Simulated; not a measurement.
# Fermi-contact shifts in CaNiSi2O6 (Pyroxene-ideal)

Aim: the shifts that the unpaired electrons of Ni give to the NMR lines of 29Si, 17O and 43Ca in CaNiSi2O6 (Pyroxene-ideal) at 340 K.

Method: DFT, PBEsol+U, plane-wave PAW, default files (PAW set soft_2), collinear spin, scalar-relativistic.

**1. Starting point**

The structure is monoclinic, space group C2/c (No. 15). The conventional cell has a = 9.724 Å, b = 9.043 Å, c = 5.221 Å, α = 90.00°, β = 108.50°, γ = 90.00°. Nearest to Ni lie 6 O at 2.01 to 2.11 Å. Nearest to Ca lie 8 O at 2.30 to 2.86 Å. Nearest to Si lie 4 O at 1.60 to 1.68 Å. O has 2 Si at 1.66 to 1.68 Å and 2 Ca at 2.53 to 2.86 Å nearest. Nearest to O lie 1 Si at 1.60 Å and 1 Ni at 2.07 Å and 1 Ca at 2.30 Å. Nearest to O lie 1 Si at 1.61 Å and 2 Ni at 2.01 to 2.11 Å and 1 Ca at 2.32 Å. Farther neighbours and most contacts between anions are not listed.

The cell is an idealised model from the Crystallography Open Database; it need not be the form that is stable at ambient conditions. The atoms were relaxed beforehand at this level of theory at fixed cell, with all moments parallel.

**2. Saturated spin state**

The hyperfine field is read from the state with all Ni moments parallel, which stands for the saturated paramagnet. A Hubbard U holds the open shell closer to the ion than the plain functional does, which changes how much spin reaches the ligands.

input.yaml

```yaml
crystal:
  lattice:
    - [4.862, -4.5215, 0.0]
    - [4.862, 4.5215, 0.0]
    - [-1.6566476111, 0.0, 4.9511978038]
  atoms:
    - { symbol: Ni, position: [0.9092413511, 0.0907586489, 0.25], spin: 2.0 }
    - { symbol: Ni, position: [0.0907586489, 0.9092413511, 0.75], spin: 2.0 }
    - { symbol: Ca, position: [0.291068484, 0.708931516, 0.25] }
    - { symbol: Ca, position: [0.708931516, 0.291068484, 0.75] }
    - { symbol: Si, position: [0.3813109269, 0.1963829056, 0.2289336948] }
    - { symbol: Si, position: [0.8036170944, 0.6186890731, 0.2710663052] }
    - { symbol: Si, position: [0.6186890731, 0.8036170944, 0.7710663052] }
    - { symbol: Si, position: [0.1963829056, 0.3813109269, 0.7289336948] }
    - { symbol: O, position: [0.3675518555, 0.343978248, 0.0081108447] }
    - { symbol: O, position: [0.656021752, 0.6324481445, 0.4918891553] }
    - { symbol: O, position: [0.6324481445, 0.656021752, 0.9918891553] }
    - { symbol: O, position: [0.343978248, 0.3675518555, 0.5081108447] }
    - { symbol: O, position: [0.6113831903, 0.106684516, 0.3121331507] }
    - { symbol: O, position: [0.893315484, 0.3886168097, 0.1878668493] }
    - { symbol: O, position: [0.3886168097, 0.893315484, 0.6878668493] }
    - { symbol: O, position: [0.106684516, 0.6113831903, 0.8121331507] }
    - { symbol: O, position: [0.1992800743, 0.0295001849, 0.1453678547] }
    - { symbol: O, position: [0.9704998151, 0.8007199257, 0.3546321453] }
    - { symbol: O, position: [0.8007199257, 0.9704998151, 0.8546321453] }
    - { symbol: O, position: [0.0295001849, 0.1992800743, 0.6453678547] }
magnetization:
  spin_polarized: true
kpoints:
  mp_grid: { grid: [3, 3, 4] }
scf:
  lower_state_search: "off"
  occupations: { method: fermi_dirac, width: 0.02 }
hamiltonian:
  xc: pbesol
  hubbard: [{ species: Ni, l: d, u_eff: 5 }]
output:
  efg:
    contact_densities: true
    quadrupole_moments_barn: { Ni: 0.162, Ca: -0.0408, O: -0.02558 }
  forces: false
  write_density: true
  write_potential: true
  elf: true
  volumetric_format: npy
```

Run with:

```sh
$ dft run input.yaml --threads 4 --pin off --max-ram 8192MiB --backend cpu --events-out ev --progress --plain --runs-dir out
```

Numbers of over 12 decimals in the logs are rounded to 6 here.

What it wrote:

```text
[a pick of lines, long numbers rounded; other set-up, energy and force rows are left out]
Functional definition: PBEsol
Crystal: 20 atoms, lattice volume = 217.690 Å³
Basis set: ecut = 420 eV, 4267 PW (Γ)
Symmetry: 4 space group operations
Magnetic group: BNS 15.85 (UNI 92), of the structure as read, at distance tolerance 6.0e-5 Å
k-points: 14 of 36
Functional: x = pbesol(κ = 0.804, μ = 0.123457), c = pbesol(β = 0.046)
SCF iter   1: F=—  HF=-24451.742205 eV  |F-HF|=—  |Δ(HF+E_count)|=         —  Δρ=2.20e-1 (↑6.16e-2 ↓2.20e-1)  dr2=1.68e2  dr2_m=1.46e1  M=0.855 μB ∫|m|=0.883 μB  β_m=0.30  ethr=3.10e-3  ⟨swp⟩=9.0  Hψ=13123  notcnv=0  defer=95
preconditioner: auto → Kerker (q_TF=auto, 2.547 Å⁻¹)  [metal: Δε(μ)=0.002 eV  Ē_g=15.054 eV  σ=0.020 eV  W_gap=0.03  n_scr=58 (ndim 8)  ℏωp=28.0 eV  f_vac=0.000  D(μ)=21.00/eV (n_scr^D=272)]
SCF iter   2: F=—  HF=-24433.447460 eV  |F-HF|=—  |Δ(HF+E_count)|=    1.83e1  Δρ=4.90e-2 (↑4.53e-2 ↓4.90e-2)  dr2=1.62e1  dr2_m=1.09e0  M=4.000 μB ∫|m|=4.053 μB  β_m=0.30  ethr=3.10e-3  ⟨swp⟩=3.4  Hψ=6126  notcnv=0  defer=370
preconditioner: auto → Resta (q_TF=auto, 2.547 Å⁻¹)  ε∞=4.6  [insulator: Δε(μ)=0.904 eV  Ē_g=14.677 eV  σ=0.020 eV  W_gap=1.00  n_scr=58 (ndim 8)  ℏωp=28.0 eV  f_vac=0.000  D(μ)=0.00/eV (n_scr^D=0)  ε∞_Penn≈4.6]
SCF iter   3: F=—  HF=-24431.214273 eV  |F-HF|=—  |Δ(HF+E_count)|=    2.23e0  Δρ=3.62e-2 (↑2.66e-2 ↓3.62e-2)  dr2=8.07e0  dr2_m=7.02e-1  M=4.000 μB ∫|m|=4.063 μB  β_m=0.30  ethr=3.10e-3  ⟨swp⟩=2.6  Hψ=5240  notcnv=0  defer=438
SCF iter   4: F=—  HF=-24430.831067 eV  |F-HF|=—  |Δ(HF+E_count)|=   3.83e-1  Δρ=2.57e-2 (↑1.88e-2 ↓2.57e-2)  dr2=4.05e0  dr2_m=2.49e-1  M=4.000 μB ∫|m|=4.080 μB  β_m=0.65  ethr=3.10e-3  ⟨swp⟩=2.3  Hψ=3204  notcnv=0  defer=462
SCF iter   5: F=—  HF=-24431.440414 eV  |F-HF|=—  |Δ(HF+E_count)|=   6.09e-1  Δρ=8.01e-3 (↑8.01e-3 ↓5.63e-3)  dr2=2.51e-1  dr2_m=1.39e-2  M=4.000 μB ∫|m|=4.105 μB  β_m=0.70  ethr=2.81e-3  ⟨swp⟩=3.5  Hψ=5120  notcnv=0  defer=459
SCF iter   6: F=—  HF=-24431.467479 eV  |F-HF|=—  |Δ(HF+E_count)|=   2.71e-2  Δρ=1.00e-2 (↑5.31e-3 ↓1.00e-2)  dr2=3.46e-1  dr2_m=1.44e-2  M=4.000 μB ∫|m|=4.110 μB  β_m=0.62  ethr=1.74e-4  ⟨swp⟩=3.5  Hψ=5092  notcnv=0  defer=457
SCF iter   7: F=—  HF=-24431.382092 eV  |F-HF|=—  |Δ(HF+E_count)|=   8.54e-2  Δρ=1.10e-3 (↑1.07e-3 ↓1.10e-3)  dr2=9.61e-3  dr2_m=4.96e-4  M=4.000 μB ∫|m|=4.099 μB  β_m=0.72  ethr=1.74e-4  ⟨swp⟩=2.7  Hψ=4705  notcnv=0  defer=454
SCF iter   8: F=—  HF=-24431.384166 eV  |F-HF|=—  |Δ(HF+E_count)|=   2.07e-3  Δρ=7.76e-4 (↑5.71e-4 ↓7.76e-4)  dr2=2.74e-3  dr2_m=1.10e-4  M=4.000 μB ∫|m|=4.094 μB  β_m=0.79  ethr=6.67e-6  ⟨swp⟩=2.2  Hψ=3938  notcnv=0  defer=454
SCF iter   9: F=—  HF=-24431.384777 eV  |F-HF|=—  |Δ(HF+E_count)|=   6.11e-4  Δρ=6.13e-4 (↑2.27e-4 ↓6.13e-4)  dr2=1.06e-3  dr2_m=1.09e-4  M=4.000 μB ∫|m|=4.093 μB  β_m=0.78  ethr=1.90e-6  ⟨swp⟩=2.0  Hψ=3610  notcnv=0  defer=454
SCF iter  10: F=—  HF=-24431.384644 eV  |F-HF|=—  |Δ(HF+E_count)|=   1.33e-4  Δρ=1.41e-4 (↑6.47e-5 ↓1.41e-4)  dr2=4.23e-5  dr2_m=9.39e-6  M=4.000 μB ∫|m|=4.093 μB  β_m=0.89  ethr=7.37e-7  ⟨swp⟩=2.3  Hψ=3743  notcnv=0  defer=454
SCF iter  11: F=—  HF=-24431.384678 eV  |F-HF|=—  |Δ(HF+E_count)|=   3.35e-5  Δρ=1.20e-4 (↑6.44e-5 ↓1.20e-4)  dr2=3.85e-5  dr2_m=3.86e-6  M=4.000 μB ∫|m|=4.093 μB  β_m=0.89  ethr=2.94e-8  ⟨swp⟩=2.0  Hψ=4183  notcnv=0  defer=454
SCF iter  12: F=—  HF=-24431.384688 eV  |F-HF|=—  |Δ(HF+E_count)|=   1.03e-5  Δρ=4.76e-5 (↑1.89e-5 ↓4.76e-5)  dr2=2.94e-6  dr2_m=9.43e-7  M=4.000 μB ∫|m|=4.093 μB  β_m=0.94  ethr=2.68e-8  ⟨swp⟩=2.0  Hψ=3909  notcnv=0  defer=454
SCF iter  13: F=—  HF=-24431.384700 eV  |F-HF|=—  |Δ(HF+E_count)|=   1.16e-5  Δρ=3.34e-5 (↑1.78e-5 ↓3.34e-5)  dr2=2.37e-6  dr2_m=3.92e-7  M=4.000 μB ∫|m|=4.093 μB  β_m=0.97  ethr=2.04e-9  ⟨swp⟩=2.0  Hψ=4110  notcnv=0  defer=454
SCF iter  14: F=—  HF=-24431.384706 eV  |F-HF|=—  |Δ(HF+E_count)|=   6.73e-6  Δρ=2.81e-5 (↑2.04e-5 ↓2.81e-5)  dr2=2.42e-6  dr2_m=1.69e-7  M=4.000 μB ∫|m|=4.093 μB  β_m=0.99  ethr=1.64e-9  ⟨swp⟩=2.0  Hψ=4194  notcnv=0  defer=454
SCF iter  15: F=—  HF=-24431.384711 eV  |F-HF|=—  |Δ(HF+E_count)|=   4.56e-6  Δρ=2.31e-5 (↑1.53e-5 ↓2.31e-5)  dr2=1.70e-6  dr2_m=7.88e-8  M=4.000 μB ∫|m|=4.093 μB  β_m=0.94  ethr=1.64e-9  ⟨swp⟩=2.0  Hψ=4194  notcnv=0  defer=454
SCF iter  16: F=—  HF=-24431.384711 eV  |F-HF|=—  |Δ(HF+E_count)|=   2.01e-7  Δρ=9.68e-6 (↑4.30e-6 ↓9.68e-6)  dr2=1.67e-7  dr2_m=3.12e-8  M=4.000 μB ∫|m|=4.093 μB  β_m=0.97  ethr=1.18e-9  ⟨swp⟩=2.0  Hψ=4194  notcnv=0  defer=454
SCF iter  17: F=-24431.384711 eV  HF=-24431.384711 eV  |F-HF|=2.36e-8  |Δ(HF+E_count)|=   3.32e-7  Δρ=4.05e-6 (↑2.69e-6 ↓4.05e-6)  dr2=4.63e-8  dr2_m=5.10e-9  M=4.000 μB ∫|m|=4.093 μB  ethr=6.94e-11  ⟨swp⟩=13.5  Hψ=13994  notcnv=0
SCF 1 converged in 17 iterations: F = -24431.384711 eV  dr2 = 4.63e-8
SCF converged after 17 iterations
Magnetization: 4.0000 μB (74.0000 up, 70.0000 down)
Absolute magnetization: 4.0906 μB (∫|ρ↑−ρ↓|, with the PAW one-centre terms)
[...]
atom   2  Ni V_zz =    -3.477607   η = 0.1067   by run symmetry: allowed   C_q = -13.6223 MHz
            electrostatic potential = -3566.611278 V   contact ρ = 130109.742458 e/Å³   contact ρ_s (e/Å³): all electrons -2.242442, valence +2.942323
  atom   3  Ca V_zz =    +4.855357   η = 0.7155   by run symmetry: allowed   C_q = -4.7900 MHz
            electrostatic potential = -2216.350183 V   contact ρ = 41137.724053 e/Å³   contact ρ_s (e/Å³): all electrons -0.020509, valence -0.020566
  atom   4  Ca V_zz =    +4.855357   η = 0.7155   by run symmetry: allowed   C_q = -4.7900 MHz
            electrostatic potential = -2216.350183 V   contact ρ = 41137.724053 e/Å³   contact ρ_s (e/Å³): all electrons -0.020509, valence -0.020566
  atom   5  Si V_zz =    -3.949817   η = 0.7244   by run symmetry: allowed
            electrostatic potential = -1359.297535 V   contact ρ = 12753.542045 e/Å³   contact ρ_s (e/Å³): all electrons +0.146759, valence +0.148669
  atom   6  Si V_zz =    -3.949817   η = 0.7244   by run symmetry: allowed
            electrostatic potential = -1359.297535 V   contact ρ = 12753.542045 e/Å³   contact ρ_s (e/Å³): all electrons +0.146759, valence +0.148669
  atom   7  Si V_zz =    -3.949817   η = 0.7244   by run symmetry: allowed
            electrostatic potential = -1359.297535 V   contact ρ = 12753.542045 e/Å³   contact ρ_s (e/Å³): all electrons +0.146759, valence +0.148669
  atom   8  Si V_zz =    -3.949817   η = 0.7244   by run symmetry: allowed
            electrostatic potential = -1359.297535 V   contact ρ = 12753.542045 e/Å³   contact ρ_s (e/Å³): all electrons +0.146759, valence +0.148669
  atom   9  O  V_zz =    +7.709786   η = 0.1324   by run symmetry: allowed   C_q = -4.7687 MHz
            electrostatic potential = -622.226391 V   contact ρ = 2140.807835 e/Å³   contact ρ_s (e/Å³): all electrons +0.017438, valence +0.021899
  atom  10  O  V_zz =    +7.709786   η = 0.1324   by run symmetry: allowed   C_q = -4.7687 MHz
            electrostatic potential = -622.226391 V   contact ρ = 2140.807835 e/Å³   contact ρ_s (e/Å³): all electrons +0.017438, valence +0.021899
  atom  11  O  V_zz =    +7.709786   η = 0.1324   by run symmetry: allowed   C_q = -4.7687 MHz
            electrostatic potential = -622.226391 V   contact ρ = 2140.807835 e/Å³   contact ρ_s (e/Å³): all electrons +0.017438, valence +0.021899
  atom  12  O  V_zz =    +7.709786   η = 0.1324   by run symmetry: allowed   C_q = -4.7687 MHz
            electrostatic potential = -622.226391 V   contact ρ = 2140.807835 e/Å³   contact ρ_s (e/Å³): all electrons +0.017438, valence +0.021899
  atom  13  O  V_zz =    +5.980130   η = 0.0869   by run symmetry: allowed   C_q = -3.6988 MHz
            electrostatic potential = -623.597262 V   contact ρ = 2142.155596 e/Å³   contact ρ_s (e/Å³): all electrons +0.598354, valence +0.643659
  atom  14  O  V_zz =    +5.980130   η = 0.0869   by run symmetry: allowed   C_q = -3.6988 MHz
            electrostatic potential = -623.597262 V   contact ρ = 2142.155596 e/Å³   contact ρ_s (e/Å³): all electrons +0.598354, valence +0.643659
  atom  15  O  V_zz =    +5.980130   η = 0.0869   by run symmetry: allowed   C_q = -3.6988 MHz
            electrostatic potential = -623.597262 V   contact ρ = 2142.155596 e/Å³   contact ρ_s (e/Å³): all electrons +0.598354, valence +0.643659
  atom  16  O  V_zz =    +5.980130   η = 0.0869   by run symmetry: allowed   C_q = -3.6988 MHz
            electrostatic potential = -623.597262 V   contact ρ = 2142.155596 e/Å³   contact ρ_s (e/Å³): all electrons +0.598354, valence +0.643659
  atom  17  O  V_zz =    +4.488459   η = 0.7134   by run symmetry: allowed   C_q = -2.7762 MHz
            electrostatic potential = -623.110459 V   contact ρ = 2141.858052 e/Å³   contact ρ_s (e/Å³): all electrons +0.860184, valence +0.961822
  atom  18  O  V_zz =    +4.488459   η = 0.7134   by run symmetry: allowed   C_q = -2.7762 MHz
            electrostatic potential = -623.110459 V   contact ρ = 2141.858052 e/Å³   contact ρ_s (e/Å³): all electrons +0.860184, valence +0.961822
  atom  19  O  V_zz =    +4.488459   η = 0.7134   by run symmetry: allowed   C_q = -2.7762 MHz
            electrostatic potential = -623.110459 V   contact ρ = 2141.858052 e/Å³   contact ρ_s (e/Å³): all electrons +0.860184, valence +0.961822
  atom  20  O  V_zz =    +4.488459   η = 0.7134   by run symmetry: allowed   C_q = -2.7762 MHz
            electrostatic potential = -623.110459 V   contact ρ = 2141.858052 e/Å³   contact ρ_s (e/Å³): all electrons +0.860184, valence +0.961822
--- Band table (eV; the first three rows and the last of 28) ---
  k-point 0 ↑: bands = ["-95.5953", "-95.5948", "-56.1493", "-56.1473", "-56.1026", "-56.1001", "-56.0839", "-56.0808", "-30.4467", "-30.4450", "-12.6998", "-12.5328", "-12.0898", "-11.9789", "-11.9135", "-11.8261", "-11.8116", "-11.6215", "-10.9443", "-10.9118", "-10.2869", "-10.2864", "-10.1450", "-9.9440", "-9.6440", "-9.5879", "-9.2683", "-9.1953", "-1.5607", "-1.4896", "0.3398", "1.1213", "1.2352", "1.2875", "1. [...]
  k-point 1 ↑: bands = ["-95.5952", "-95.5949", "-56.1491", "-56.1477", "-56.1021", "-56.1004", "-56.0835", "-56.0813", "-30.4464", "-30.4452", "-12.6286", "-12.3828", "-12.1556", "-11.9442", "-11.9147", "-11.8280", "-11.8071", "-11.5863", "-11.2264", "-11.1753", "-10.2663", "-10.1676", "-10.0631", "-9.9195", "-9.5944", "-9.5706", "-9.2904", "-9.2467", "-1.1705", "-1.0833", "0.3603", "0.7136", "1.1803", "1.2589", "1. [...]
  k-point 2 ↑: bands = ["-95.5951", "-95.5951", "-56.1484", "-56.1484", "-56.1012", "-56.1012", "-56.0825", "-56.0825", "-30.4458", "-30.4458", "-12.3972", "-12.3972", "-12.0949", "-12.0949", "-11.8326", "-11.8326", "-11.6549", "-11.6549", "-11.4497", "-11.4497", "-10.1987", "-10.1987", "-9.9269", "-9.9269", "-9.6132", "-9.6132", "-9.2544", "-9.2544", "-0.2991", "-0.2991", "-0.1408", "-0.1408", "1.2330", "1.2330", "1 [...]
  k-point 13 ↓: bands = ["-93.4099", "-93.4099", "-53.9948", "-53.9948", "-53.9823", "-53.9823", "-53.9534", "-53.9534", "-30.4459", "-30.4459", "-12.4404", "-12.4404", "-12.1484", "-12.1484", "-11.8708", "-11.8708", "-11.4539", "-11.4539", "-11.2979", "-11.2979", "-10.1242", "-10.1242", "-9.9463", "-9.9463", "-9.4506", "-9.4506", "-9.2394", "-9.2394", "-0.1848", "-0.1848", "0.0022", "0.0022", "1.7259", "1.7259", "1. [...]
Occupation matrices written to <dir>
[key lines of the parts left out:]
Free energy (F): -24431.384711 eV
Fermi energy:    9.276506 eV
```

The job ended after 35 s (4 threads of Intel Xeon at 2.80GHz (Skylake/Cascade Lake), shared host; peak memory 1.2 GiB).

The cell holds 4.00 μB on 2 Ni, so S = 1.00. The contact field is B = (2μ₀/3) μB ρ_s, 7.769 T for 1 e/Å³, and A_iso = γB/(2πS) sums over all ions. The valence part leaves out the polarisation of the shells that the files keep in the core (H has none; for Li and Na most or all inner electrons count as valence):

```csv
site,atom,atoms in cell,links to Ni,field (T),valence part (T),A_iso (MHz)
Si,5,4,3 Ni through links of 118 to 124° (2) and 146° (1),1.14,1.16,-9.65
O(1),9,4,no Ni within 3.2 Å,0.135,0.170,-0.782
O(2),13,4,bonded to 1 Ni at 2.07 Å,4.65,5.00,-26.8
O(3),17,4,bonded to 2 Ni at 2.01 to 2.11 Å,6.68,7.47,-38.6
Ca,3,2,3 Ni through links of 93 to 102° (6),-0.159,-0.160,0.457
```

Spin density in the ab plane of the conventional cell at fractional z = 0.250, with atoms of Ni and Ca and Si within 0.2 Å of it.

Values in e/Å³, 13 rows by 16 columns, each cell a mean:
```
1.8 0.1 0.0 0.0 0.0 0.0 0.0 0.0 0.0 0.0 0.0 0.0 0.0 0.0 0.0 1.2
2.2 0.1 0.0 0.0 0.0 0.0 0.0 0.0 0.0 0.0 0.0 0.0 0.0 0.0 0.0 1.4
0.0 0.0 0.0 0.0 0.0 0.0 0.0 0.0 0.0 0.0 0.0 0.0 0.0 0.0 0.0 0.0
0.0 0.0 0.0 0.0 0.0 0.0 0.0 0.0 0.0 0.0 0.0 0.0 0.0 0.0 0.0 0.0
0.0 0.0 0.0 0.0 0.0 0.0 0.0 0.0 0.0 0.0 0.0 0.0 0.0 0.0 0.0 0.0
0.0 0.0 0.0 0.0 0.0 0.0 0.0 0.0 0.0 0.0 0.0 0.0 0.0 0.0 0.0 0.0
0.0 0.0 0.0 0.0 0.0 0.0 0.0 0.3 0.3 0.1 0.0 0.0 0.0 0.0 0.0 0.0
0.0 0.0 0.0 0.0 0.0 0.0 0.0 1.9 3.2 0.1 0.0 0.0 0.0 0.0 0.0 0.0
0.0 0.0 0.0 0.0 0.0 0.0 0.0 0.4 0.6 0.1 0.0 0.0 0.0 0.0 0.0 0.0
0.0 0.0 0.0 0.0 0.0 0.0 0.0 0.0 0.0 0.0 0.0 0.0 0.0 0.0 0.0 0.0
0.0 0.0 0.0 0.0 0.0 0.0 0.0 0.0 0.0 0.0 0.0 0.0 0.0 0.0 0.0 0.0
0.0 0.0 0.0 0.0 0.0 0.0 0.0 0.0 0.0 0.0 0.0 0.0 0.0 0.0 0.0 0.0
0.0 0.0 0.0 0.0 0.0 0.0 0.0 0.0 0.0 0.0 0.0 0.0 0.0 0.0 0.0 0.0
```
Columns run along a (9.7 Å), rows up along b (9.0 Å), edges of the conventional cell, whose origin can differ from the input's. Atoms in or near the plane, at fractional coordinates: Ni at (0.00, 0.91), Ni at (0.50, 0.41), Ca at (0.00, 0.29), Ca at (0.50, 0.79), Si at (0.21, 0.59), Si at (0.71, 0.09), Si at (0.29, 0.09), Si at (0.79, 0.59).

(Continued in part 2 of 2.)

[Logs are printed without paths, hosts, clocks, repeated set-up lines and the standing remarks that a program may print on its own settings, such as how far it seeks lower states.]

[Hosts, paths, dates, database ids (printed as entryN), source tags and the programs' standing remarks are cut or masked in the printed files.]
